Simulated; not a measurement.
All by the program, r2SCAN, independent particles, without spin-orbit coupling, without spin polarisation; meshes and broadenings differ.

**Question.** Order these by least direct gap, lowest first.
A. BAs (F-43m), 13.6 Å³ an atom
B. Al2O3 (R-3c), 8.5 Å³ an atom
C. GaN (F-43m), 11.4 Å³ an atom
D. AlN (P6_3mc), 10.5 Å³ an atom

**Answer.** C (2.13 eV), A (3.44 eV), D (4.86 eV), B (7.11 eV).

For reference: AlN, least direct gap 4.86 eV, ε∞ = 4.15 along the first axis, strongest peak along the first axis at 8.74 eV; GaN, least direct gap 2.13 eV, ε∞ = 5.47 along the first axis, strongest peak along the first axis at 9.70 eV; Al2O3, least direct gap 7.11 eV, ε∞ = 3.06 along the first axis; BAs, least direct gap 3.44 eV, ε∞ = 9.31 along the first axis, strongest peak along the first axis at 6.03 eV.

Measured cost of this study's runs, whether or not they are used above, on shared hosts:

| run | level | formula | atoms | k-mesh | cutoff | dense mesh | hardware | wall time |
| --- | --- | --- | --- | --- | --- | --- | --- | --- |
| SCF and bands | PBE | AlN | 4 | 8×8×5 | 420 eV | – | 4 threads of Arm Neoverse V1 | 1.2 s |
| SCF and optical response | r2SCAN | AlN | 4 | 8×8×5 | 500 eV | 12×12×6 | 4 threads of Arm Neoverse V1 | 20 s |
| SCF and bands | PBE | GaN | 2 | 9×9×9 | 420 eV | – | 4 threads of Intel Xeon Platinum 8488C (Sapphire Rapids) | 0.57 s |
| SCF and optical response | r2SCAN | GaN | 2 | 9×9×9 | 500 eV | 10×10×10 | 4 threads of Intel Xeon Platinum 8488C (Sapphire Rapids) | 4.3 s |
| SCF and bands | PBE | Al2O3 | 10 | 6×6×6 | 420 eV | – | 8 threads of Arm Neoverse V2 | 1.5 s |
| SCF and optical response | r2SCAN | Al2O3 | 10 | 6×6×6 | 500 eV | 6×6×6 | 8 threads of Arm Neoverse V2 | 17 s |
| SCF and bands | PBE | BAs | 2 | 8×8×8 | 420 eV | – | 4 threads of Intel Xeon Platinum 8488C (Sapphire Rapids) | 6.6 s |
| SCF and optical response | r2SCAN | BAs | 2 | 8×8×8 | 500 eV | 10×10×10 | 4 threads of Intel Xeon Platinum 8488C (Sapphire Rapids) | 5.5 s |
